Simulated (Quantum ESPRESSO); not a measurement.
# TePb (Fm-3m): converging a phonon run, part 2 of 4

Which settings are enough for the phonons of TePb (Fm-3m)?

Quantum ESPRESSO 7.5; DFT LDA, scalar-relativistic, plane waves, GBRV ultrasoft pseudopotentials.

So far. Step 2 (A first look): A gap of 0.62 eV opens on this mesh, so the crystal is taken as an insulator; the start stands at -1.8 GPa. Step 4 (Self-consistent run for the response): The cell stands at 0.02 GPa, close enough for phonons. The relaxed cell has a = 6.373 Å (conventional setting).

### 5. Zone-centre response

At q = 0 one unit cell holds all displacements; symmetry groups them into irreducible representations that are solved one by one. The response to a field gives ε∞ and the Born charges, which polar modes need.

File ph.in:

```
phonons
&inputph
   prefix = 'x'
   outdir = './tmp'
   fildyn = 'g.dyn'
   tr2_ph = 1.0d-18
   epsil = .true.
/
0.000000000000 0.000000000000 0.000000000000
```

Launch:

```console
OMP_NUM_THREADS=1 mpirun -n 4 ph.x -nk 4 -in ph.in > ph.out
```

The program printed:

```text
[banners, grids, parts of the stress and lines that vanish by symmetry left out]
[banner, memory and clock lines left out]
Program PHONON v.7.5

     ./tmp/x.save/

     IMPORTANT: XC functional enforced from input :
     Exchange-correlation= PZ
                           (   1   1   0   0   0   0   0)
     Any further DFT definition will be discarded
     Please, verify this is what you really want

     G-vector sticks info

     Check: negative core charge=   -0.000002

     negative rho (up, down):  1.605E-02 0.000E+00
     Reading collected, re-writing distributed wavefunctions in ./tmp/

     Number and degeneracy of irreps per q-point
       N         xq(1)         xq(2)         xq(3)   N irreps
       1   0.000000000   0.000000000   0.000000000       2
        3   3

     Calculation of q =    0.0000000   0.0000000   0.0000000

     phonons

     bravais-lattice index     =            2
     lattice parameter (alat)  =      12.0436  a.u.
     unit-cell volume          =     436.7207 (a.u.)^3
     number of atoms/cell      =            2
     number of atomic types    =            2
     kinetic-energy cut-off    =      40.0000  Ry
     charge density cut-off    =     240.0000  Ry
     convergence threshold     =      1.0E-18
     beta                      =       0.7000
     number of iterations used =            4
     Exchange-correlation= PZ
                           (   1   1   0   0   0   0   0)

     celldm(1)=   12.04355  celldm(2)=    0.00000  celldm(3)=    0.00000
     celldm(4)=    0.00000  celldm(5)=    0.00000  celldm(6)=    0.00000

     crystal axes: (cart. coord. in units of alat)
               a(1) = ( -0.5000  0.0000  0.5000 )
               a(2) = (  0.0000  0.5000  0.5000 )
               a(3) = ( -0.5000  0.5000  0.0000 )

     reciprocal axes: (cart. coord. in units 2 pi/alat)
               b(1) = ( -1.0000 -1.0000  1.0000 )
               b(2) = (  1.0000  1.0000  1.0000 )
               b(3) = ( -1.0000  1.0000 -1.0000 )

     Atoms inside the unit cell:

     Cartesian axes

     site n.  atom      mass           positions (alat units)
        1  Te    127.6000   tau(    1) = (   -0.50000    0.50000    0.50000  )
        2  Pb    207.2000   tau(    2) = (    0.00000    0.00000    0.00000  )

     Computing dynamical matrix for
                    q = (   0.0000000   0.0000000   0.0000000 )

     49 Sym.Ops. (with q -> -q+G )

     G cutoff =  881.7809  (  27317 G-vectors)     FFT grid: ( 45, 45, 45)
     G cutoff =  587.8540  (  15009 G-vectors)  smooth grid: ( 36, 36, 36)
     number of k points=    29
                       cart. coord. in units 2pi/alat
        k(    1) = (   0.0000000   0.0000000   0.0000000), wk =   0.0039062
        k(    2) = (  -0.1250000   0.1250000  -0.1250000), wk =   0.0312500
        k(    3) = (  -0.2500000   0.2500000  -0.2500000), wk =   0.0312500
        [... further k-points left out ...]

     PseudoPot. # 1 for Te read from file:
     ./pseudo/Te.upf
     Pseudo is Ultrasoft + core correction, Zval =  6.0
     Using radial grid of  891 points,  5 beta functions with:
                l(1) =   0
                l(2) =   0
                l(3) =   1
                l(4) =   1
                l(5) =   2
     Q(r) pseudized with  6 coefficients,  rinner =    1.800   1.800   1.800
                                                       1.800   1.800

     PseudoPot. # 2 for Pb read from file:
     ./pseudo/Pb.upf
     Pseudo is Ultrasoft + core correction, Zval = 14.0
     Using radial grid of  899 points,  6 beta functions with:
                l(1) =   0
                l(2) =   0
                l(3) =   1
                l(4) =   1
                l(5) =   2
                l(6) =   2
     Q(r) pseudized with  6 coefficients,  rinner =    1.000   1.000   1.000
                                                       1.000   1.000

     Mode symmetry, O_h (m-3m)  point group:

     Electric field:
     Dielectric constant
     Born effective charges as d Force / d E

     Atomic displacements:
     There are    2 irreducible representations

     Representation     1      3 modes -  To be done

     Representation     2      3 modes -  To be done

     Alpha used in Ewald sum =   2.3000

     negative rho (up, down):  1.605E-02 0.000E+00

     Electric Fields Calculation

      iter #   1   av.it.:   7.1
      thresh= 1.000E-02 alpha_mix =  0.700 |ddv_scf|^2 =  1.725E-07

      iter #   2   av.it.:  15.6
      thresh= 4.154E-05 alpha_mix =  0.700 |ddv_scf|^2 =  2.196E-08

      iter #   3   av.it.:  15.8
      thresh= 1.482E-05 alpha_mix =  0.700 |ddv_scf|^2 =  1.323E-09

      iter #   4   av.it.:  15.6
      thresh= 3.637E-06 alpha_mix =  0.700 |ddv_scf|^2 =  3.882E-11

      iter #   5   av.it.:  15.7
      thresh= 6.231E-07 alpha_mix =  0.700 |ddv_scf|^2 =  2.954E-13

      iter #   6   av.it.:  15.3
      thresh= 5.435E-08 alpha_mix =  0.700 |ddv_scf|^2 =  6.247E-16

      iter #   7   av.it.:  16.3
      thresh= 2.499E-09 alpha_mix =  0.700 |ddv_scf|^2 =  2.694E-17

      iter #   8   av.it.:  16.3
      thresh= 5.191E-10 alpha_mix =  0.700 |ddv_scf|^2 =  4.598E-19

     End of electric fields calculation

          Dielectric constant in cartesian axis

          (      36.660461232      -0.000000000      -0.000000000 )
          (      -0.000000000      36.660461232       0.000000000 )
          (      -0.000000000       0.000000000      36.660461232 )

          Effective charges (d Force / dE) in cartesian axis without acoustic sum rule applied (asr)

           atom    1  Te    Mean Z*:       -5.99890
      Ex  (       -5.99890        0.00000       -0.00000 )
      Ey  (        0.00000       -5.99890        0.00000 )
      Ez  (       -0.00000        0.00000       -5.99890 )
           atom    2  Pb    Mean Z*:        5.92956
      Ex  (        5.92956        0.00000       -0.00000 )
      Ey  (       -0.00000        5.92956        0.00000 )
      Ez  (        0.00000       -0.00000        5.92956 )

          Effective charges Sum: Mean:       -0.06933
             -0.06933        0.00000       -0.00000
              0.00000       -0.06933       -0.00000
             -0.00000        0.00000       -0.06933

          Effective charges (d Force / dE) in cartesian axis with asr applied:
           atom    1  Te    Mean Z*:       -5.96423
      E*x (       -5.96423        0.00000       -0.00000 )
      E*y (        0.00000       -5.96423        0.00000 )
      E*z (       -0.00000        0.00000       -5.96423 )
           atom    2  Pb    Mean Z*:        5.96423
      E*x (        5.96423       -0.00000        0.00000 )
      E*y (       -0.00000        5.96423        0.00000 )
      E*z (        0.00000       -0.00000        5.96423 )

     Representation #   1 modes #   1   2   3

     Self-consistent Calculation

      iter #   1   av.it.:   8.8
      thresh= 1.000E-02 alpha_mix =  0.700 |ddv_scf|^2 =  1.571E-06

      iter #   2   av.it.:  17.0
      thresh= 1.253E-04 alpha_mix =  0.700 |ddv_scf|^2 =  5.968E-07

      iter #   3   av.it.:  16.3
      thresh= 7.725E-05 alpha_mix =  0.700 |ddv_scf|^2 =  3.736E-10

      iter #   4   av.it.:  17.2
      thresh= 1.933E-06 alpha_mix =  0.700 |ddv_scf|^2 =  1.940E-11

      iter #   5   av.it.:  17.3
      thresh= 4.405E-07 alpha_mix =  0.700 |ddv_scf|^2 =  7.626E-13

      iter #   6   av.it.:  16.4
      thresh= 8.732E-08 alpha_mix =  0.700 |ddv_scf|^2 =  1.338E-15

[...]
End of self-consistent calculation

     Convergence has been achieved

     Representation #   2 modes #   4   5   6

     Self-consistent Calculation

[...]
iter #   2   av.it.:  15.7
      thresh= 1.699E-05 alpha_mix =  0.700 |ddv_scf|^2 =  4.740E-09

      iter #   3   av.it.:  16.4
      thresh= 6.884E-06 alpha_mix =  0.700 |ddv_scf|^2 =  2.562E-10

      iter #   4   av.it.:  16.5
      thresh= 1.601E-06 alpha_mix =  0.700 |ddv_scf|^2 =  8.474E-12

      iter #   5   av.it.:  16.7
      thresh= 2.911E-07 alpha_mix =  0.700 |ddv_scf|^2 =  3.730E-14

      iter #   6   av.it.:  16.1
      thresh= 1.931E-08 alpha_mix =  0.700 |ddv_scf|^2 =  6.007E-16

      iter #   7   av.it.:  16.3
      thresh= 2.451E-09 alpha_mix =  0.700 |ddv_scf|^2 =  9.092E-18

      iter #   8   av.it.:  16.7
      thresh= 3.015E-10 alpha_mix =  0.700 |ddv_scf|^2 =  6.987E-20

     End of self-consistent calculation

     Convergence has been achieved

     Number of q in the star =    1
     List of q in the star:
          1   0.000000000   0.000000000   0.000000000

          Dielectric constant in cartesian axis

          (      36.660461232      -0.000000000      -0.000000000 )
          (      -0.000000000      36.660461232       0.000000000 )
          (      -0.000000000       0.000000000      36.660461232 )

          Effective charges (d Force / dE) in cartesian axis without acoustic sum rule applied (asr)

           atom    1  Te    Mean Z*:       -5.99890
      Ex  (       -5.99890        0.00000       -0.00000 )
      Ey  (        0.00000       -5.99890        0.00000 )
      Ez  (       -0.00000        0.00000       -5.99890 )
           atom    2  Pb    Mean Z*:        5.92956
      Ex  (        5.92956        0.00000       -0.00000 )
      Ey  (       -0.00000        5.92956        0.00000 )
      Ez  (        0.00000       -0.00000        5.92956 )

          Effective charges Sum: Mean:       -0.06933
             -0.06933        0.00000       -0.00000
              0.00000       -0.06933       -0.00000
             -0.00000        0.00000       -0.06933

          Effective charges (d Force / dE) in cartesian axis with asr applied:
           atom    1  Te    Mean Z*:       -5.96423
      E*x (       -5.96423        0.00000       -0.00000 )
      E*y (        0.00000       -5.96423        0.00000 )
      E*z (       -0.00000        0.00000       -5.96423 )
           atom    2  Pb    Mean Z*:        5.96423
      E*x (        5.96423       -0.00000        0.00000 )
      E*y (       -0.00000        5.96423        0.00000 )
      E*z (        0.00000       -0.00000        5.96423 )

     Diagonalizing the dynamical matrix

     q = (    0.000000000   0.000000000   0.000000000 )

 **************************************************************************
     freq (    1) =      -0.142324 [THz] =      -4.747425 [cm-1]
     freq (    2) =      -0.142324 [THz] =      -4.747425 [cm-1]
     freq (    3) =      -0.142324 [THz] =      -4.747425 [cm-1]
     freq (    4) =       1.278918 [THz] =      42.660104 [cm-1]
     freq (    5) =       1.278918 [THz] =      42.660104 [cm-1]
     freq (    6) =       1.278918 [THz] =      42.660104 [cm-1]
 **************************************************************************

     Mode symmetry, O_h (m-3m)  point group:

     freq (   1-   3) =         -4.7  [cm-1]   --> T_1u G_15  G_4- I
     freq (   4-   6) =         42.7  [cm-1]   --> T_1u G_15  G_4- I
```

It took 2.1 min on 4 MPI ranks of Arm Neoverse V1, shared host.

Numbers from this step:

* miss of the charge sum rule: 0.06934 e
* largest acoustic frequency at the zone centre before the sum rule: -4.75 cm⁻¹
* highest optical zone-centre mode (no LO-TO term): 42.66 cm⁻¹
* lowest optical zone-centre mode: 42.66 cm⁻¹
* mean high-frequency dielectric constant: 36.66
* largest Born charge in size (third of the trace): 5.999 e

Born charge (rows field, columns displacement), before the sum rule (e), principal values of the symmetric part by kind of site:

| atom | atoms with these values | low | middle | high | mean |
| --- | --- | --- | --- | --- | --- |
| Te1 | 1 | -6.00 | -6.00 | -6.00 | -6.00 |
| Pb2 | 1 | 5.93 | 5.93 | 5.93 | 5.93 |

In full for Te1:

```
-6.00  0.00  0.00
 0.00 -6.00  0.00
 0.00  0.00 -6.00
```

High-frequency dielectric tensor:

```
36.66  0.00  0.00
 0.00 36.66  0.00
 0.00  0.00 36.66
```

The acoustic modes at Γ come out as far as 4.8 cm⁻¹ from zero, where they should vanish, a small numerical error; the Born charges miss their sum rule by 0.069 e, too much: mesh or cutoff is short for the field response.

### 6. Zone-centre analysis

A rigid shift of the crystal must cost nothing, but grids and finite bases break this; the acoustic sum rule is imposed before the matrix is diagonalised again. With Born charges the intensities follow, and the static dielectric tensor.

File dynmat.in:

```
&input
   fildyn = 'g.dyn'
   asr = 'simple'
   fileig = 'dynmat.eig'
   lperm = .true.
/
```

Launch:

```console
dynmat.x -in dynmat.in > dynmat.out
```

The program printed:

```text
[banner, memory and clock lines left out]
Program DYNMAT v.7.5

     Reading Dynamical Matrix from file g.dyn
     ...Force constants read
     ...epsilon and Z* read
     A direction for q was not specified:TO-LO splitting will be absent

     Polarizability (A^3 units)
     multiply by 0.077599 for Clausius-Mossotti correction
       183.647199   -0.000000   -0.000000
        -0.000000  183.647199    0.000000
        -0.000000    0.000000  183.647199

     IR activities are in (D/A)^2/amu units

# mode   [cm-1]    [THz]      IR
    1      0.00    0.0000    0.0000
    2      0.00    0.0000    0.0000
    3      0.00    0.0000    0.0000
    4     42.91    1.2863   10.3926
    5     42.91    1.2863   10.3926
    6     42.91    1.2863   10.3926

Electronic dielectric permittivity tensor (relative, adimensional)
        36.660461   -0.000000   -0.000000
        -0.000000   36.660461    0.000000
        -0.000000    0.000000   36.660461

 ... with zone-center polar mode contributions
       222.702144   -0.000000    0.000000
        -0.000000  222.702144    0.000000
         0.000000    0.000000  222.702144
```

Run time: 0.45 s. Hardware: 1 thread.

This step gave:

```
highest optical zone-centre mode (no LO-TO term) : 42.91 cm⁻¹
lowest optical zone-centre mode                  : 42.91 cm⁻¹
mean static dielectric constant                  : 222.7
```

Unit eigenvectors of the mass-weighted matrix after the sum rule; no LO-TO term. Modes at Γ, with each element's share of the kinetic energy:

| mode | frequency (cm⁻¹) | symmetry | Te % | Pb % |
| --- | --- | --- | --- | --- |
| 1 | 0.0 | acoustic | 38 | 62 |
| 2 | 0.0 | acoustic | 38 | 62 |
| 3 | 0.0 | acoustic | 38 | 62 |
| 4 | 42.9 | T1u | 62 | 38 |
| 5 | 42.9 | T1u | 62 | 38 |
| 6 | 42.9 | T1u | 62 | 38 |

Displacements in mode 4 (42.9 cm⁻¹), the largest set to 1:
```
Te1  0.00  1.00  0.00
Pb2  0.00 -0.62  0.00
```

Degenerate modes summed, no LO-TO term. Lines of the infrared spectrum (strongest = 100):

| position (cm⁻¹) | lines merged | label | IR intensity, relative |
| --- | --- | --- | --- |
| 43 | 3 | T1u | 100 |

Static dielectric tensor (ions relaxed, fixed cell):

```
222.7   0.0   0.0
  0.0 222.7   0.0
  0.0   0.0 222.7
```

The rule moves no optical mode by more than 0.3 cm⁻¹.

### 7. Modes along a direction of q (1 0 0)

A longitudinal polar mode sets up a macroscopic field that stiffens it; the term hangs on the direction from which q goes to zero.

File dynmat.in:

```
&input
   fildyn = 'g.dyn'
   asr = 'simple'
   fileig = 'dynmat.eig'
   q(1) = 1.0
   q(2) = 0.0
   q(3) = 0.0
/
```

Launch:

```console
dynmat.x -in dynmat.in > dynmat.out
```

The program printed:

```text
[banner, memory and clock lines left out]
Program DYNMAT v.7.5

     Reading Dynamical Matrix from file g.dyn
     ...Force constants read
     ...epsilon and Z* read

     Polarizability (A^3 units)
     multiply by 0.077599 for Clausius-Mossotti correction
       183.647199   -0.000000   -0.000000
        -0.000000  183.647199    0.000000
        -0.000000    0.000000  183.647199

     IR activities are in (D/A)^2/amu units

# mode   [cm-1]    [THz]      IR
    1      0.00    0.0000    0.0000
    2      0.00    0.0000    0.0000
    3      0.00    0.0000    0.0000
    4     42.91    1.2863   10.3926
    5     42.91    1.2863   10.3926
    6    105.75    3.1704   10.3926
```

The job ended after 0.45 s (1 thread).

This step gave:

```
highest mode moved by the LO-TO term : 105.8 cm⁻¹
```

Zone-centre frequencies as printed; negative means imaginary. Modes:

| mode | frequency (cm⁻¹) |
| --- | --- |
| 1 | 0 |
| 2 | 0 |
| 3 | 0 |
| 4 | 42.91 |
| 5 | 42.91 |
| 6 | 105.8 |

The field moves one mode, from 43 to 106 cm⁻¹; the others stay.

### 8. Self-consistent run for the response, k mesh 2×2×2

The response is a sum over the zone, so the k mesh is scanned at a fixed cell.

File scf.in:

```
&control
   calculation = 'scf'
   prefix = 'x'
   outdir = './tmp'
   pseudo_dir = './pseudo'
   tprnfor = .true.
   tstress = .true.
/
&system
   ibrav = 2
   celldm(1) = 12.04355227
   nat = 2
   ntyp = 2
   ecutwfc = 40.0
   ecutrho = 240.0
   occupations = 'fixed'
   nbnd = 12
/
&electrons
   conv_thr = 1.0d-12
   mixing_beta = 0.7
   electron_maxstep = 100
/
ATOMIC_SPECIES
 Te    127.6000  Te.upf
 Pb    207.2000  Pb.upf
ATOMIC_POSITIONS crystal
 Te     0.500000000   0.500000000   0.500000000
 Pb     0.000000000   0.000000000   0.000000000
K_POINTS automatic
 2 2 2 0 0 0
```

Launch:

```console
OMP_NUM_THREADS=1 mpirun -n 4 pw.x -nk 2 -in scf.in > scf.out
```

The program printed:

```text
[banners, grids, parts of the stress and lines that vanish by symmetry left out]
[banner, memory and clock lines left out]
Program PWSCF v.7.5

[...]
kinetic-energy cutoff     =      40.0000  Ry
     charge density cutoff     =     240.0000  Ry
     scf convergence threshold =      1.0E-12
[...]
Exchange-correlation= SLA  PZ   NOGX NOGC
                           (   1   1   0   0   0   0   0)
[...]
48 Sym. Ops., with inversion, found
[...]
number of k points=     3
[...]
c_bands:  1 eigenvalues not converged
[...]
End of self-consistent calculation
[...]
highest occupied, lowest unoccupied level (ev):     7.9434    8.2989
!    total energy              =    -190.48364742 Ry
[...]
convergence has been achieved in  11 iterations
[...]
atom    1 type  1   force =     0.00000000    0.00000000    0.00000000
     atom    2 type  2   force =     0.00000000    0.00000000    0.00000000
     Total force =     0.000000     Total SCF correction =     0.000000
[...]
total   stress  (Ry/bohr**3)                   (kbar)     P=       86.13
[...]
XML data file, charge density, pseudopotentials, collected wavefunctions
```

Run time: 2.5 s. Hardware: 4 MPI ranks.

### 9. Linear response at Γ, k mesh 2×2×2

It starts from a fresh copy of the ground state of step 8.

Edit ph.in of step 5 so:

```diff
@@ -4,3 +4,3 @@
    outdir = './tmp'
-   fildyn = 'g.dyn'
+   fildyn = 's.dyn'
    tr2_ph = 1.0d-18
```

Launch:

```console
OMP_NUM_THREADS=1 mpirun -n 4 ph.x -nk 2 -in ph.in > ph.out
```

The program printed:

```text
[banners, grids, parts of the stress and lines that vanish by symmetry left out]
[banner, memory and clock lines left out]
Program PHONON v.7.5

[...]
Exchange-correlation= PZ
                           (   1   1   0   0   0   0   0)
[...]
kinetic-energy cut-off    =      40.0000  Ry
     charge density cut-off    =     240.0000  Ry
     convergence threshold     =      1.0E-18
[...]
Exchange-correlation= PZ
                           (   1   1   0   0   0   0   0)
[...]
q = (   0.0000000   0.0000000   0.0000000 )
     49 Sym.Ops. (with q -> -q+G )
     G cutoff =  881.7809  (  13660 G-vectors)     FFT grid: ( 45, 45, 45)
     G cutoff =  587.8540  (   7506 G-vectors)  smooth grid: ( 36, 36, 36)
     number of k points=     3
[...]
Mode symmetry, O_h (m-3m)  point group:
[...]
Dielectric constant
[...]
End of electric fields calculation
          Dielectric constant in cartesian axis
[...]
Ey  (       -0.00000      -37.32016        0.00000 )
      Ez  (        0.00000        0.00000      -37.32016 )
           atom    2  Pb    Mean Z*:       11.27038
      Ex  (       11.27038       -0.00000       -0.00000 )
      Ey  (        0.00000       11.27038       -0.00000 )
      Ez  (       -0.00000       -0.00000       11.27038 )
          Effective charges Sum: Mean:      -26.04978
[...]
Effective charges (d Force / dE) in cartesian axis with asr applied:
           atom    1  Te    Mean Z*:      -24.29527
[...]
atom    2  Pb    Mean Z*:       24.29527
[...]
q = (    0.000000000   0.000000000   0.000000000 )
[...]
freq (    1) =      -6.693484 [THz] =    -223.270586 [cm-1]
     freq (    2) =      -6.693484 [THz] =    -223.270586 [cm-1]
     freq (    3) =      -6.693484 [THz] =    -223.270586 [cm-1]
     freq (    4) =      -0.147519 [THz] =      -4.920699 [cm-1]
     freq (    5) =      -0.147519 [THz] =      -4.920699 [cm-1]
     freq (    6) =      -0.147519 [THz] =      -4.920699 [cm-1]
[...]
Mode symmetry, O_h (m-3m)  point group:
     freq (   1-   3) =       -223.3  [cm-1]   --> T_1u G_15  G_4- I
     freq (   4-   6) =         -4.9  [cm-1]   --> T_1u G_15  G_4- I
```

The job ended after 31 s (4 MPI ranks; 2.1 min of CPU time).

(Part 2 of 4 ends here.)

[Host names and launcher messages were left out of these logs when they were recorded.]

[Logs are printed without paths, hosts, clocks, repeated set-up lines and the standing remarks that a program may print on its own settings, such as how far it seeks lower states.]

[Hosts, paths, dates, database ids (printed as entryN), source tags and the programs' standing remarks are cut or masked in the printed files.]
